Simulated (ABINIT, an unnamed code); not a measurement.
# NbInO4 (P2/c): one GW calculation in two programs, part 2 of 3

Aim: repeat a many-body step on NbInO4 (P2/c) in a second program.

ABINIT 10.8.3 and the unnamed code; LDA and many-body steps on it, plane waves. Known limits of the many-body steps: not at the basis limit; no spin-orbit coupling; coarse k mesh.

So far. Step 3 (Screening, 2×2×2 mesh, 232 bands, screening to 141.5 eV): Local fields lower ε∞ by 8 %. On a Γ-centred mesh this coarse the value itself is usually too large, while a short band sum pulls it down. Step 4 (ABINIT, norm-conserving, Godby-Needs plasmon pole): The gap on the mesh goes from 3.32 eV to 5.02 eV, a correction of +1.70 eV.

**6. ABINIT, norm-conserving, contour deformation**

This step: G0W0 on LDA, plane waves, norm-conserving pseudopotentials.

run.abi reads:

```
acell 3*1.0 Angstrom
rprim 
  4.835500000000 0.000000000000 -0.000000000000
  0.000000000000 5.770900000000 0.000000000000
  -0.101444525800 0.000000000000 5.142999611900
ntypat 3
znucl 41 49 8
natom 12
typat 1 1 2 2 3 3 3 3 3 3 3 3
xred 
  0.000000000000 0.177900000000 0.250000000000
  0.000000000000 0.822100000000 0.750000000000
  0.500000000000 0.682500000000 0.250000000000
  0.500000000000 0.317500000000 0.750000000000
  0.260000000000 0.618000000000 0.901000000000
  0.740000000000 0.618000000000 0.599000000000
  0.740000000000 0.382000000000 0.099000000000
  0.260000000000 0.382000000000 0.401000000000
  0.217000000000 0.898000000000 0.438000000000
  0.783000000000 0.898000000000 0.062000000000
  0.783000000000 0.102000000000 0.562000000000
  0.217000000000 0.102000000000 0.938000000000
pp_dirpath "pseudos"
pseudos "Nb.upf, In.upf, O.upf"
ecut 42
ngkpt 2 2 2
nshiftk 1
shiftk 0 0 0
kptopt 1
chksymbreak 0
istwfk *1
occopt 1
irdwfk 1
optdriver 4
nband 232
gwcalctyp 2
ecutsigx 42
symsigma 1
nkptgw 3
kptgw 
  0.5000000000 0.0000000000 0.0000000000
  0.0000000000 0.5000000000 0.0000000000
  0.0000000000 0.0000000000 0.0000000000
bdgw 
  57 61
  57 60
  57 60
ecuteps 5.2
irdscr 1
gwmem 01
indata_prefix "in"
outdata_prefix "out"
tmpdata_prefix "tmp"
```

Launch:

```console
> OMP_NUM_THREADS=1 mpirun -n 16 abinit run.abi > log
```

Log:

```text
.Version 10.8.3 of ABINIT. v10.8.2 released Aug 2026.

 Symmetries : space group P2/c (# 13); Bravais mP (primitive monocl.)
[... echo of the input left out ...]
== DATASET  1 ==================================================================
-   mpi_nproc: 16, omp_nthreads: 1 (-1 if OMP is not activated)

--- !DatasetInfo
iteration_state: {dtset: 1, }
dimensions: {natom: 12, nkpt: 8, mband: 232, nsppol: 1, nspinor: 1, nspden: 1, mpw: 12604, }
cutoff_energies: {ecut:  42.0, pawecutdg:  -1.0, }
electrons: {nelect:   1.16000000E+02, charge:   0.00000000E+00, occopt:   1.00000000E+00, tsmear:   1.00000000E-02, }

 SIGMA: Calculation of the GW corrections

 Based on a program developped by R.W. Godby, V. Olevano, G. Onida, and L. Reining.
 Incorporated in ABINIT by V. Olevano, G.-M. Rignanese, and M. Torrent.
.Using double precision arithmetic ; gwpc =  8

[... cell and pseudopotentials left out ...]
--------------------------------------------------------------------------------

 ==== K-mesh for the wavefunctions ====
 Number of points in the irreducible wedge :     8
[... list of points left out ...]
 Together with  4 symmetry operations and time-reversal symmetry
 yields     8 points in the full Brillouin Zone.

 ==== Q-mesh for screening function ====
 Number of points in the irreducible wedge :     8
[... list of points left out ...]
 Together with  4 symmetry operations and time-reversal symmetry
 yields     8 points in the full Brillouin Zone.

 vcoul_init : cutoff-mode = AUXILIARY_FUNCTION
 q-points for optical limit:   1
     1)      0.000010    0.000020    0.000030
 setmesh: FFT mesh size selected  =    54x   64x   60
          total number of points  =       207360

 Number of electrons calculated from density =  116.0000; Expected =  116.0000
[...]
number of plane-waves for wavefunctions         12583
 number of bands                                   232
 number of q-points in IBZ                           8
 number of frequencies                              24
 number of real frequencies                         16
 number of imag frequencies                          8

 matrix elements of self-energy operator (all in [eV])

 Perturbative Calculation

--- !SelfEnergy_ee
iteration_state: {dtset: 1, }
kpoint     : [   0.500,    0.000,    0.000, ]
spin       : 1
KS_gap     :    3.918
QP_gap     :    5.583
Delta_QP_KS:    1.665
data: !SigmaeeData |
     Band     E0 <VxcDFT>   SigX SigC(E0)      Z dSigC/dE  Sig(E)    E-E0       E
       57   5.149 -19.492 -24.602   4.988   0.727  -0.375 -19.581  -0.089   5.060
       57   0.000   0.000   0.000  -0.000   0.000   0.000  -0.000  -0.000  -0.000
       58   5.394 -19.746 -24.905   5.038   0.731  -0.369 -19.834  -0.089   5.306
[...]
--- !SelfEnergy_ee
iteration_state: {dtset: 1, }
kpoint     : [   0.000,    0.500,    0.000, ]
spin       : 1
KS_gap     :    3.370
QP_gap     :    4.970
Delta_QP_KS:    1.600
data: !SigmaeeData |
     Band     E0 <VxcDFT>   SigX SigC(E0)      Z dSigC/dE  Sig(E)    E-E0       E
[...]
--- !SelfEnergy_ee
iteration_state: {dtset: 1, }
kpoint     : [   0.000,    0.000,    0.000, ]
spin       : 1
KS_gap     :    3.624
QP_gap     :    5.230
Delta_QP_KS:    1.606
data: !SigmaeeData |
     Band     E0 <VxcDFT>   SigX SigC(E0)      Z dSigC/dE  Sig(E)    E-E0       E
[...]
60   9.339 -17.140 -11.734  -3.526   0.782  -0.279 -15.670   1.470  10.809
       60   0.000   0.000   0.000   0.000   0.000   0.000   0.000   0.000   0.000

== END DATASET(S) ==============================================================
================================================================================

 -outvars: echo values of variables after computation  --------
           etotal      0.0000000000E+00
            nband         232
             nkpt           8
          spgroup          13
 [... the other variables as echoed above ...]

 Calculation completed.
```

Numbers from this step:

| Item | Value |
| --- | --- |
| G0W0 gap on the points computed | 4.968 eV |
| starting gap on the mesh | 3.324 eV |
| k of the valence top | 0.5, 0, 0 |
| k of the conduction bottom | 0, 0.5, 0 |
| Z at the valence top | 0.731 |
| Z at the conduction bottom | 0.782 |
| least direct G0W0 gap on the computed points | 4.970 eV |

Against G0W0 in ABINIT (2×2×2 mesh, 232 bands, screening to 141.5 eV, Godby-Needs plasmon pole), the gap moves by −0.052 eV.

**7. The unnamed code, norm-conserving, Godby-Needs plasmon pole**

This step: unnamed code; G0W0 on LDA, plane waves, norm-conserving pseudopotentials.

G0W0 replaces the xc potential by the self-energy, built once from these orbitals. Only a window of levels is corrected, while the sums run over the empty bands that the input names.

input.yaml reads:

```yaml
crystal:
  lattice:
    - [4.8355, 0.0, 0.0]
    - [0.0, 5.7709, 0.0]
    - [-0.1014445258, 0.0, 5.1429996119]
  atoms:
    - { symbol: Nb, position: [0.0, 0.1779, 0.25] }
    - { symbol: Nb, position: [0.0, 0.8221, 0.75] }
    - { symbol: In, position: [0.5, 0.6825, 0.25] }
    - { symbol: In, position: [0.5, 0.3175, 0.75] }
    - { symbol: O, position: [0.26, 0.618, 0.901] }
    - { symbol: O, position: [0.74, 0.618, 0.599] }
    - { symbol: O, position: [0.74, 0.382, 0.099] }
    - { symbol: O, position: [0.26, 0.382, 0.401] }
    - { symbol: O, position: [0.217, 0.898, 0.438] }
    - { symbol: O, position: [0.783, 0.898, 0.062] }
    - { symbol: O, position: [0.783, 0.102, 0.562] }
    - { symbol: O, position: [0.217, 0.102, 0.938] }
kpoints:
  mp_grid: { grid: [2, 2, 2] }
hamiltonian:
  xc: lda
  pseudopotentials: { kind: nc, accuracy: stringent }
scf:
  occupations: { method: fixed }
gw:
  n_empty_bands: 174
  ecut_chi: 141.5
  qp_bands: [v2, c2]
  qp_kpoints: [[0.5, 0.0, 0.0], [0.0, 0.5, 0.0], [0.0, 0.0, 0.0]]
  screening: { model: godby_needs }
  pair_densities: pseudo
  plasmon_pole_fit_frequency: 33.3838
basis:
  ecutwfc: 1142.88
```

Launch:

```console
> dft run input.yaml --threads 16 --pin off --max-ram 29491MiB --backend cpu --events-out ev --progress --plain --runs-dir out
```

Log:

```text
Warning: basis.ecutwfc = 1142.88 eV is below the records' recommended 1251.723767 eV, and the density's cutoff is lower with it unless basis.ecutrho_ratio is high enough to keep the records' density cutoff: compare with a run at a higher cutoff
Engine: dft, aarch64-unknown-linux-gnu
Pseudopotentials: kind: nc
Pseudopotential: Nb, nc, valence charge 13, recommended cutoff 1115.666836 eV (normal), Nb.nc.paw (PseudoDojo's, or run here from an input of PseudoDojo's; its table is named by hamiltonian.pseudopotentials.accuracy)
Pseudopotential: In, nc, valence charge 21, recommended cutoff 1115.666836 eV (normal), In.nc.paw (PseudoDojo's, or run here from an input of PseudoDojo's; its table is named by hamiltonian.pseudopotentials.accuracy)
Pseudopotential: O, nc, valence charge 6, recommended cutoff 1251.723767 eV (normal), O.nc.paw (PseudoDojo's, or run here from an input of PseudoDojo's; its table is named by hamiltonian.pseudopotentials.accuracy)
Functional definition: SPW92
  exchange = slater_x
  correlation = pw_c
Crystal: 12 atoms, lattice volume = 143.516 Å³
Basis set: ecut = 1142.88 eV, 12583 PW (Γ)
Bands: 70, of which v1, the nominal top of the filled ones, is band 58 counted from 1 (57 counted from 0)
Symmetry: 4 space group operations
Space group: P2/c (ITA 13), of the structure as read, at distance tolerance 5.2e-5 Å
k-points: 8
Non-local potential: Nb, projectors of the file, l = 0: 2, l = 1: 2, l = 2: 2
Non-local potential: In, projectors of the file, l = 0: 2, l = 1: 2, l = 2: 2
Non-local potential: O, projectors of the file, l = 0: 2, l = 1: 2, l = 2: 1
Initial density: superposition of atomic densities (chi_scale 0.1, normalization cell, long waves kept (reshape's long-wave potential 0.05 eV rms))
Initial wavefunctions: pseudopotential atomic-orbital guess
Functional: x = slater, c = lda
SCF iter   1: F=—  HF=-17854.716166 eV  |F-HF|=—  |Δ(HF+E_count)|=         —  Δρ=1.04e-1  dr2=1.53e1  ethr=3.10e-3  ⟨swp⟩=5.0  Hψ=1980  notcnv=0  defer=76
preconditioner: auto → Resta (q_TF=auto, 2.633 Å⁻¹)  ε∞=4.1  [insulator: Δε(μ)=4.024 eV  Ē_g=17.173 eV  n_scr=40 (ndim 8)  ℏωp=30.4 eV  f_vac=0.004  ε∞_Penn≈4.1]
SCF iter   2: F=—  HF=-17850.500967 eV  |F-HF|=—  |Δ(HF+E_count)|=    4.22e0  Δρ=4.41e-2  dr2=1.38e0  ethr=3.10e-3  ⟨swp⟩=3.0  Hψ=1187  notcnv=0  defer=55
SCF iter   3: F=—  HF=-17850.113637 eV  |F-HF|=—  |Δ(HF+E_count)|=   3.87e-1  Δρ=1.80e-2  dr2=3.33e-1  ethr=1.19e-3  ⟨swp⟩=2.0  Hψ=811  notcnv=0  defer=79
SCF iter   4: F=—  HF=-17850.026736 eV  |F-HF|=—  |Δ(HF+E_count)|=   8.69e-2  Δρ=6.20e-3  dr2=3.57e-2  ethr=2.87e-4  ⟨swp⟩=2.0  Hψ=889  notcnv=0  defer=79
SCF iter   5: F=—  HF=-17850.021654 eV  |F-HF|=—  |Δ(HF+E_count)|=   5.08e-3  Δρ=2.56e-3  dr2=8.14e-3  ethr=3.08e-5  ⟨swp⟩=2.9  Hψ=925  notcnv=0  defer=80
SCF iter   6: F=—  HF=-17850.020433 eV  |F-HF|=—  |Δ(HF+E_count)|=   1.22e-3  Δρ=8.68e-4  dr2=7.30e-4  ethr=7.02e-6  ⟨swp⟩=2.0  Hψ=821  notcnv=0  defer=80
SCF iter   7: F=—  HF=-17850.020471 eV  |F-HF|=—  |Δ(HF+E_count)|=   3.78e-5  Δρ=1.88e-4  dr2=5.31e-5  ethr=6.30e-7  ⟨swp⟩=2.0  Hψ=850  notcnv=0  defer=52
SCF iter   8: F=—  HF=-17850.020473 eV  |F-HF|=—  |Δ(HF+E_count)|=   2.31e-6  Δρ=4.62e-5  dr2=2.67e-6  ethr=4.58e-8  ⟨swp⟩=2.4  Hψ=765  notcnv=0  defer=46
SCF iter   9: F=—  HF=-17850.020474 eV  |F-HF|=—  |Δ(HF+E_count)|=   6.74e-7  Δρ=1.67e-5  dr2=3.37e-7  ethr=2.30e-9  ⟨swp⟩=2.2  Hψ=852  notcnv=0  defer=46
SCF iter  10: F=-17850.020474 eV  HF=-17850.020474 eV  |F-HF|=3.91e-9  |Δ(HF+E_count)|=   3.91e-8  Δρ=2.38e-6  dr2=7.43e-9  ethr=8.62e-11  ⟨swp⟩=11.8  Hψ=2288  notcnv=0
SCF 1 converged in 10 iterations: F = -17850.020474 eV  dr2 = 7.43e-9
NSCF: frozen V_eff on 8 k-points
G₀W₀ screening: q 1/8
[... further progress lines ...]
NSCF: frozen V_eff on 1 k-points
NSCF: frozen V_eff on 1 k-points
SCF converged after 10 iterations
Free energy (F): -17850.020474 eV
Harris-Foulkes:  -17850.020474 eV  (|F-HF|=3.91e-9)
Internal energy: -17850.020474 eV  (E = F + TS)
E sigma→0 (E₀):  -17850.020474 eV
Fermi energy:    9.593206 eV
--- Per-component energies (eV) ---
  E_band       = -1383.389840
  E_kinetic    = 7111.258312
  E_local      = -14269.198610  (includes V_loc(G=0)·N_el)
  E_nonlocal   = -1123.112795
  E_hartree    = 4858.421372
  E_xc         = -3125.853484
  E_vxc        = -2819.180039  (∫ρ·V_xc dr)
  E_ewald      = -11301.535269
  E_smearing   = -0.000000  (= −TS)
  E_closure    = 0.000000  (closes the sum)
  Σ components = -17850.020474   (vs F -17850.020474, Δ=0.00e0)
--- Band table (eV; the first three rows and the last of 8) ---
  k-point 0: bands = [... 54 lower, 9.0585, 9.0718, 9.4357, 9.4712, 13.0914, 13.5274, 13.7081, 13.7371, ... 8 higher]
  k-point 1: bands = [... 54 lower, 9.1734, 9.1734, 9.3648, 9.3648, 12.9485, 12.9485, 13.6704, 13.6704, ... 8 higher]
  k-point 2: bands = [... 54 lower, 9.0041, 9.0499, 9.2416, 9.5480, 12.9084, 13.7036, 13.9128, 14.0316, ... 8 higher]
  k-point 7: bands = [... 54 lower, 8.7873, 8.7873, 9.2908, 9.2908, 13.5424, 13.5424, 13.6506, 13.6506, ... 8 higher]
--- G₀W₀: ω_p = 33.3838 eV, 8 q-points, 174 empty bands' worth ---
  eigenvalues of the whole cell's RPA ε∞ on this k-mesh (on a slab, of 1 + 4πα/V) = 5.0936, 5.2733, 5.5262; static W/v taken at q = 0 is 0.188338
  GN-PPA: 872700/2397297 pairs with Re ω̃² < 0 across q-mesh
    ik  band        ε_KS         Σx   Σc(E_QP)       V_xc       Z   E_QP_lin       E_QP  E_QP is
     0    57      9.4357   -25.1310     5.1763   -19.7130  0.7757     9.1936     9.1940  root
     0    58      9.4712   -25.1850     5.2592   -19.6609  0.7756     9.2060     9.2064  root
     0    59     13.0914   -11.3976    -4.1573   -17.0111  0.8177    14.5550    14.5476  root
     0    60     13.5274   -11.7327    -4.0004   -17.1351  0.8169    14.9390    14.9294  root
     2    57      9.2416   -24.7963     5.1329   -19.3825  0.7758     8.9602     8.9607  root
     2    58      9.5480   -25.5426     5.0851   -20.2427  0.7792     9.3330     9.3332  root
     2    59     12.9084   -10.8552    -4.6225   -16.9610  0.8211    14.4007    14.3916  root
     2    60     13.7036   -10.8557    -4.5718   -16.9231  0.8177    15.2124    15.1992  root
     4    57      9.3432   -25.0149     5.2518   -19.4888  0.7747     9.0683     9.0689  root
     4    58      9.5932   -25.3138     5.3073   -19.7409  0.7756     9.3271     9.3276  root
     4    59     13.5033   -11.3132    -4.7669   -17.6255  0.8131    15.0638    15.0487  root
     4    60     13.5494   -11.2979    -4.4664   -17.2752  0.8134    15.0689    15.0602  root
```

The job ended after 19 s (16 threads; peak memory 3.2 GiB; 4.7 min of CPU time).

This step gave:

```
G0W0 gap on the points computed : 5.058 eV
starting gap on the mesh        : 3.315 eV
Z at the valence top            : 0.7792
Z at the conduction bottom      : 0.8211
k of the valence top            : 0, -0.5, 0
k of the conduction bottom      : 0, -0.5, 0
gap by the linearised equation  : 5.068 eV
```

Against G0W0 in ABINIT (2×2×2 mesh, 232 bands, screening to 141.5 eV, Godby-Needs plasmon pole), the gap moves by +0.038 eV.

(Part 2 of 3 ends here.)

[Paths, hosts, dates, memory and timing lines, banners, echoed tables and standing remarks are left out of the program output.]

[Logs are printed without paths, hosts, clocks, repeated set-up lines and the standing remarks that a program may print on its own settings, such as how far it seeks lower states.]

[Runs of the session that timed out or met a known fault of the program may be left out.]

[Hosts, paths, dates, database ids (printed as entryN), source tags and the programs' standing remarks are cut or masked in the printed files.]

[G0W0 gaps are taken among the corrected bands and points alone; a level outside them can change the order at an edge.]

[Where the unnamed code stands beside ABINIT at settings called matched, ABINIT's density can come from a denser mesh and the files from another edition; pairs whose starting gaps differed by over 0.03 eV were left out, so agreement reads better than it is.]
